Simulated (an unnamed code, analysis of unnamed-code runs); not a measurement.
**Na-H pair in ZnO: local vibrational mode against experiment**

How near does this set-up come to the measured local vibrational mode? Subject: Na-H pair in ZnO. Set-up: PBE, 72-site cell, PBE lattice, 420 eV, k: 2x2x2 shifted 0.5 0.5 0.5. The model is a cell of 72 host atoms with Na put on another atom's site and H put in between. The frequencies come from force constants among the defect atom and its neighbours, with the masses of the isotopes named. This set-up takes another sampling or smearing than the usual one for this cell.

**The experiment.** O-H stretch, 1H: 3304 cm⁻¹ at 9 K, by FTIR absorption (“Critical increase in Na-doping facilitates acceptor band movements that yields ~180 meV shallow hole conduction in ZnO bulk crystals”, 2017, pmc:5341155). The runs below try to reproduce this.

Calculated with the unnamed code; plane-wave PAW DFT, PBE; relaxation of all atoms of a defect supercell.

### 1. The starting structure

The cell holds 73 atoms: 35 Zn, 36 O, 1 Na and 1 H. Its edges and angles: a = 9.839 Å, b = 9.839 Å, c = 10.587 Å, α = 90.0°, β = 90.0°, γ = 120.0°. It derives from ZnO (space group P6_3mc). Nearest the centre at fractional (0.556, 0.444, 0.642): O39 at 0.50 Å, H73 at 1.51 Å, Na38 at 1.51 Å, Zn61 at 2.21 Å, Zn29 at 2.21 Å, Zn37 at 2.21 Å, O60 at 2.86 Å, O28 at 2.86 Å.

The host's primitive cell comes from a first run (plane-wave PAW DFT, PBE; relaxation of the host's cell and atoms): vectors of 3.280, 3.280 and 5.293 Å. That is 12.33 Å³ an atom, 3.6 % over the diffraction cell's volume. The supercell is built on it.

### 2. Relaxation, charge 0

Every later number rests on the structure around the defect, so the atoms are relaxed at the host's lattice first.

The input, relax/input.yaml:

```yaml
relax:
  f_tol: 0.01
  max_steps: 80
  random_displacement: { amplitude: 0.02, seed: 891 }
crystal:
  lattice:
    - [9.83856037, 0.0, 0.0]
    - [-4.91928019, 8.52044322, 0.0]
    - [0.0, 0.0, 10.58650121]
  atoms:
    - { symbol: Zn, position: [0.111111111, 0.222222222, 0.249983547] }
    - { symbol: Zn, position: [0.222222222, 0.111111111, -1.6453e-05] }
    - { symbol: O, position: [0.222222222, 0.111111111, 0.189521453] }
    - { symbol: O, position: [0.111111111, 0.222222222, 0.439521453] }
    - { symbol: Zn, position: [0.111111111, 0.222222222, 0.749983547] }
    - { symbol: Zn, position: [0.222222222, 0.111111111, 0.499983547] }
    - { symbol: O, position: [0.222222222, 0.111111111, 0.689521453] }
    - { symbol: O, position: [0.111111111, 0.222222222, 0.939521453] }
    - { symbol: Zn, position: [0.111111111, 0.555555556, 0.249983547] }
    - { symbol: Zn, position: [0.222222222, 0.444444444, -1.6453e-05] }
    - { symbol: O, position: [0.222222222, 0.444444444, 0.189521453] }
    - { symbol: O, position: [0.111111111, 0.555555556, 0.439521453] }
    - { symbol: Zn, position: [0.111111111, 0.555555556, 0.749983547] }
    - { symbol: Zn, position: [0.222222222, 0.444444444, 0.499983547] }
    - { symbol: O, position: [0.222222222, 0.444444444, 0.689521453] }
    - { symbol: O, position: [0.111111111, 0.555555556, 0.939521453] }
    - { symbol: Zn, position: [0.111111111, 0.888888889, 0.249983547] }
    - { symbol: Zn, position: [0.222222222, 0.777777778, -1.6453e-05] }
    - { symbol: O, position: [0.222222222, 0.777777778, 0.189521453] }
    - { symbol: O, position: [0.111111111, 0.888888889, 0.439521453] }
    - { symbol: Zn, position: [0.111111111, 0.888888889, 0.749983547] }
    - { symbol: Zn, position: [0.222222222, 0.777777778, 0.499983547] }
    - { symbol: O, position: [0.222222222, 0.777777778, 0.689521453] }
    - { symbol: O, position: [0.111111111, 0.888888889, 0.939521453] }
    - { symbol: Zn, position: [0.444444444, 0.222222222, 0.249983547] }
    - { symbol: Zn, position: [0.555555556, 0.111111111, -1.6453e-05] }
    - { symbol: O, position: [0.555555556, 0.111111111, 0.189521453] }
    - { symbol: O, position: [0.444444444, 0.222222222, 0.439521453] }
    - { symbol: Zn, position: [0.444444444, 0.222222222, 0.749983547] }
    - { symbol: Zn, position: [0.555555556, 0.111111111, 0.499983547] }
    - { symbol: O, position: [0.555555556, 0.111111111, 0.689521453] }
    - { symbol: O, position: [0.444444444, 0.222222222, 0.939521453] }
    - { symbol: Zn, position: [0.444444444, 0.555555556, 0.249983547] }
    - { symbol: Zn, position: [0.555555556, 0.444444444, -1.6453e-05] }
    - { symbol: O, position: [0.555555556, 0.444444444, 0.189521453] }
    - { symbol: O, position: [0.444444444, 0.555555556, 0.439521453] }
    - { symbol: Zn, position: [0.444444444, 0.555555556, 0.749983547] }
    - { symbol: Na, position: [0.555555556, 0.444444444, 0.499983547] }
    - { symbol: O, position: [0.555555556, 0.444444444, 0.689521453] }
    - { symbol: O, position: [0.444444444, 0.555555556, 0.939521453] }
    - { symbol: Zn, position: [0.444444444, 0.888888889, 0.249983547] }
    - { symbol: Zn, position: [0.555555556, 0.777777778, -1.6453e-05] }
    - { symbol: O, position: [0.555555556, 0.777777778, 0.189521453] }
    - { symbol: O, position: [0.444444444, 0.888888889, 0.439521453] }
    - { symbol: Zn, position: [0.444444444, 0.888888889, 0.749983547] }
    - { symbol: Zn, position: [0.555555556, 0.777777778, 0.499983547] }
    - { symbol: O, position: [0.555555556, 0.777777778, 0.689521453] }
    - { symbol: O, position: [0.444444444, 0.888888889, 0.939521453] }
    - { symbol: Zn, position: [0.777777778, 0.222222222, 0.249983547] }
    - { symbol: Zn, position: [0.888888889, 0.111111111, -1.6453e-05] }
    - { symbol: O, position: [0.888888889, 0.111111111, 0.189521453] }
    - { symbol: O, position: [0.777777778, 0.222222222, 0.439521453] }
    - { symbol: Zn, position: [0.777777778, 0.222222222, 0.749983547] }
    - { symbol: Zn, position: [0.888888889, 0.111111111, 0.499983547] }
    - { symbol: O, position: [0.888888889, 0.111111111, 0.689521453] }
    - { symbol: O, position: [0.777777778, 0.222222222, 0.939521453] }
    - { symbol: Zn, position: [0.777777778, 0.555555556, 0.249983547] }
    - { symbol: Zn, position: [0.888888889, 0.444444444, -1.6453e-05] }
    - { symbol: O, position: [0.888888889, 0.444444444, 0.189521453] }
    - { symbol: O, position: [0.777777778, 0.555555556, 0.439521453] }
    - { symbol: Zn, position: [0.777777778, 0.555555556, 0.749983547] }
    - { symbol: Zn, position: [0.888888889, 0.444444444, 0.499983547] }
    - { symbol: O, position: [0.888888889, 0.444444444, 0.689521453] }
    - { symbol: O, position: [0.777777778, 0.555555556, 0.939521453] }
    - { symbol: Zn, position: [0.777777778, 0.888888889, 0.249983547] }
    - { symbol: Zn, position: [0.888888889, 0.777777778, -1.6453e-05] }
    - { symbol: O, position: [0.888888889, 0.777777778, 0.189521453] }
    - { symbol: O, position: [0.777777778, 0.888888889, 0.439521453] }
    - { symbol: Zn, position: [0.777777778, 0.888888889, 0.749983547] }
    - { symbol: Zn, position: [0.888888889, 0.777777778, 0.499983547] }
    - { symbol: O, position: [0.888888889, 0.777777778, 0.689521453] }
    - { symbol: O, position: [0.777777778, 0.888888889, 0.939521453] }
    - { symbol: H, position: [0.555555999, 0.444444001, 0.784609453] }
basis:
  ecutwfc: 420
  xc_grid: 2
hamiltonian:
  xc: pbe
kpoints:
  mp_grid: { grid: [2, 2, 2], shift: [0.5, 0.5, 0.5] }
scf:
  occupations: { method: fermi_dirac, width: 0.01 }
  max_iter: 120
output:
  forces: true
checkpoint:
  write: "../relax.run"
  compress: false
  write_wavefunctions: true
  write_every: 100000
```

Started as:

```
$ dft run input.yaml --threads 32 --pin off --max-ram 84787MiB --backend cuda --events-out ev --progress --plain --runs-dir out --max-vram 78GiB
```

Numbers of over 12 decimals in the logs are rounded to 6 here.

Output:

```text
Engine: dft, aarch64-unknown-linux-gnu
[...]
Pseudopotential: Zn, paw, valence charge 12, recommended cutoff 420 eV (normal), Zn.paw
Pseudopotential: O, paw, valence charge 6, recommended cutoff 420 eV (normal), O.paw
Pseudopotential: Na, paw, valence charge 9, recommended cutoff 420 eV (normal), Na.paw
Pseudopotential: H, paw, valence charge 1, recommended cutoff 420 eV (normal), H.paw
Functional definition: PBE
[...]
Crystal: 73 atoms, lattice volume = 887.455 Å³
Basis set: ecut = 420 eV, 17351 PW (Γ), exchange–correlation on 144×144×144 points (8 copies of the dense FFT grid, shifted against one another)
Bands: 396, of which v1, the nominal top of the filled ones, is band 323 counted from 1 (322 counted from 0)
[...]
k-points: 4 of 8 (time reversal used)
[...]
Functional: x = pbe(κ = 0.804, μ = 0.219515), c = pbe(β = 0.066725)
[...]
SCF iter   4: F=—  HF=-138109.568495 eV  |Δ(HF+E_count)|=   1.98e-7  Δρ=5.78e-6  dr2=3.02e-7  Hψ=2608
SCF iter   5: F=-138109.568495 eV  HF=-138109.568495 eV  |Δ(HF+E_count)|=   5.40e-8  Δρ=2.48e-6  dr2=7.02e-8  Hψ=6139
SCF 7 converged in 5 iterations: F = -138109.568495 eV  dr2 = 7.02e-8
relax step   7: F+E_penalty+E_count = -138109.56849463 eV  Δ(F+E_penalty+E_count) = -1.443e-5 eV  max|allowed force component| = 3.638e-3 eV/Å  Δτ_max = 0.0017 Å  (5 SCF iters, accepted)
[...]
SCF converged after 5 iterations
Free energy (F): -138109.568495 eV
[...]
Fermi energy:    7.483035 eV
--- Per-component energies (eV) ---
[...]
--- Forces (eV/Å), atoms counted from 1 ---
[...]
--- Band table (eV) ---
[...]
--- Relaxed structure (7 steps of the walk, 7 accepted, 0 SCFs on fresh bases) ---
[...]
```

Run time: 9 s. Hardware: 1 × NVIDIA GB200 with 32 threads of Arm Neoverse V2, shared host; peak memory 2.3 GiB.

Relaxation path:

```csv
step,energy less that of the first step (eV),largest force component (eV/Å)
1,0.0000,2.5221
2,-1.2158,1.9105
3,-1.8706,0.2348
4,-1.8974,0.0758
5,-1.8991,0.0344
6,-1.8992,0.0101
7,-1.8992,0.0036
```

The atoms that moved most (Å, from the sites as typed, ahead of the random displacement, the mean shift of all atoms taken out):

```csv
atom,dx,dy,dz,length
O39,0.000,0.000,0.357,0.357
H73,0.000,-0.001,0.330,0.330
Zn29,0.000,-0.213,0.015,0.214
Zn61,0.184,0.106,0.015,0.213
Zn37,-0.184,0.106,0.015,0.213
O36,-0.133,0.077,-0.029,0.156
O28,0.000,-0.153,-0.029,0.155
O60,0.132,0.076,-0.029,0.155
```

Neighbours of the ideal centre at the end:

```csv
atom,distance (Å)
O39,0.856
Na38,1.422
H73,1.836
Zn61,2.399
Zn29,2.403
Zn37,2.404
O60,2.985
O28,2.988
O36,2.989
```

Neighbours of the added atoms: H73: O39 0.98, Zn34 2.09, Zn29 2.21 Å.

This step gave:

```
free energy : -138109.5685 eV
```

The relaxation ends 26 meV an atom lower than the displaced start, with a largest force component of 0.0036 eV/Å.

### 3. Local vibrational modes

A local mode lives on the defect and the atoms next to it, so only the sites listed in the input are displaced, which costs far fewer SCF runs than the whole cell would.

This step: plane-wave PAW DFT, PBE; finite-displacement force constants among the atoms nearest to a defect, the others at rest.

The input, modes/input.yaml:

```yaml
crystal:
  lattice:
    - [9.83856037, 0.0, 0.0]
    - [-4.91928019, 8.52044322, 0.0]
    - [0.0, 0.0, 10.58650121]
  atoms:
    - { symbol: Zn, position: [0.110823748, 0.222118528, 0.248910898] }
    - { symbol: Zn, position: [0.220924132, 0.110765777, -5.5891e-05] }
[... 25 atom lines left out ...]
    - { symbol: O, position: [0.435085507, 0.204182228, 0.436731665] }
    - { symbol: Zn, position: [0.431561679, 0.197081193, 0.751357927] }
[... 1 atom line left out ...]
    - { symbol: O, position: [0.557110274, 0.109947588, 0.6874625] }
[... 4 atom lines left out ...]
    - { symbol: O, position: [0.435059837, 0.564403876, 0.436731943] }
    - { symbol: Zn, position: [0.431570641, 0.567893969, 0.751350849] }
    - { symbol: Na, position: [0.555133257, 0.444319632, 0.50796242] }
    - { symbol: O, position: [0.555159345, 0.444292265, 0.723164141] }
[... 20 atom lines left out ...]
    - { symbol: O, position: [0.795271128, 0.564372968, 0.436733857] }
    - { symbol: Zn, position: [0.802336293, 0.567879185, 0.751378485] }
[... 1 atom line left out ...]
    - { symbol: O, position: [0.889505563, 0.442359542, 0.687467716] }
[... 7 atom lines left out ...]
    - { symbol: O, position: [0.889496785, 0.780563359, 0.687457007] }
[... 1 atom line left out ...]
    - { symbol: H, position: [0.555102219, 0.444240244, 0.815772123] }
basis:
  ecutwfc: 420
  xc_grid: 2
hamiltonian:
  xc: pbe
kpoints:
  mp_grid: { grid: [2, 2, 2], shift: [0.5, 0.5, 0.5] }
scf:
  occupations: { method: fermi_dirac, width: 0.01 }
  max_iter: 120
output: {}
checkpoint:
  read: "../relax.run"
phonons:
  supercell: [1, 1, 1]
  displaced_sites: [28, 33, 36, 38, 72]
```

Output:

```text
[...]
Crystal: 73 atoms, lattice volume = 887.455 Å³
Basis set: ecut = 420 eV, 17351 PW (Γ), exchange–correlation on 144×144×144 points (8 copies of the dense FFT grid, shifted against one another)
Bands: 396, of which v1, the nominal top of the filled ones, is band 323 counted from 1 (322 counted from 0)
[...]
k-points: 4 of 8 (time reversal used)
[...]
SCF 10 converged in 11 iterations: F = -138109.568453 eV  dr2 = 5.73e-12
[...]
SCF 31 converged in 10 iterations: F = -138109.568340 eV  dr2 = 8.03e-13
SCF converged after 6 iterations
Free energy (F): -138109.568495 eV
[...]
Fermi energy:    7.483048 eV
[...]
--- Forces (eV/Å), atoms counted from 1 ---
[...]
--- Band table (eV) ---
[...]
--- Phonons: 30 displaced members + reference (amplitude 0.0025 Å, Σ member SCF iterations 317) ---
  symmetry images taken by strict's conditions (phonons.symmetry_images: auto; settled by no image being taken that strict refuses)
  force constants formed among 5 of 73 sites (Zn 28, Zn 33, Zn 36, O 38, H 72); the other 68 at rest. The modes move the named sites alone.
  the frequencies, the zero-point energy and the sums are of the block with the acoustic sum rule laid on its rows. Row sums over every site: 7.0e-3 eV/Å² at the most
  transpose residual: 2.0e-4 eV/Å²
  largest component of a force at the reference: 3.6e-3 eV/Å on a named site, 2.3e-3 eV/Å on a site at rest
  frequencies among the named sites at Γ of the cell (cm⁻¹): 109.64 156.65 167.57 174.92 186.33 202.61 231.35 236.41 240.06 329.53 333.26 338.98 727.98 734.02 3492.69
  unstable modes among the named sites: 0
  frequencies as built, with no sum rule (cm⁻¹): 109.64 156.65 167.57 174.92 186.32 202.62 231.35 236.41 240.06 329.54 333.26 339.13 727.96 733.99 3492.69
  zero-point energy: 0.474983 eV/cell   skipped modes (ω ≤ 0): 0
  not written: the harmonic force-constant file, the file of eigenvectors (these modes' are written with the force constants), the density of states and the dispersion, which are of every site
[...]
```

The job ended after 26 s (1 × NVIDIA GB200 with 32 threads; peak memory 2.8 GiB).

Read from the output:

| Quantity | Value |
| --- | --- |
| free energy | -138109.5685 eV |

The modes with the largest weight on the probed atoms (the light atom of a pair), for the masses of each isotope. Modes of the displaced atoms (local only where they lie over the host's phonons):

```csv
isotopes,mode (cm⁻¹),share of the defect atoms
H,3493,0.943
H,734.1,0.963
H,728,0.978
D,2540,0.891
D,529.3,0.92
D,521.4,0.943
```

### 4. Outcome

```json
{"distance from the defect atom to its nearest neighbour": "0.980 Å", "O-H stretch, 1H": "3493 cm⁻¹", "time of the whole chain": "39 s on 32 threads and a graphics card"}
```

What this shows: O-H stretch, 1H: computed 3493 cm⁻¹, measured 3304 cm⁻¹; 189 cm⁻¹ (6 %) above the measurement. The computed value is harmonic, while the measured line is the anharmonic fundamental, which for X–H stretches usually lies a few per cent lower. Only the named neighbours move, so modes near the host's band are approximate.

[Logs are printed without paths, hosts, clocks, repeated set-up lines and the standing remarks that a program may print on its own settings, such as how far it seeks lower states.]

[Hosts, paths, dates, database ids (printed as entryN), source tags and the programs' standing remarks are cut or masked in the printed files.]

[For some hosts the program warned that the k-mesh of the response run may be too coarse for force constants and the static dielectric constant; such warnings are not shown here.]
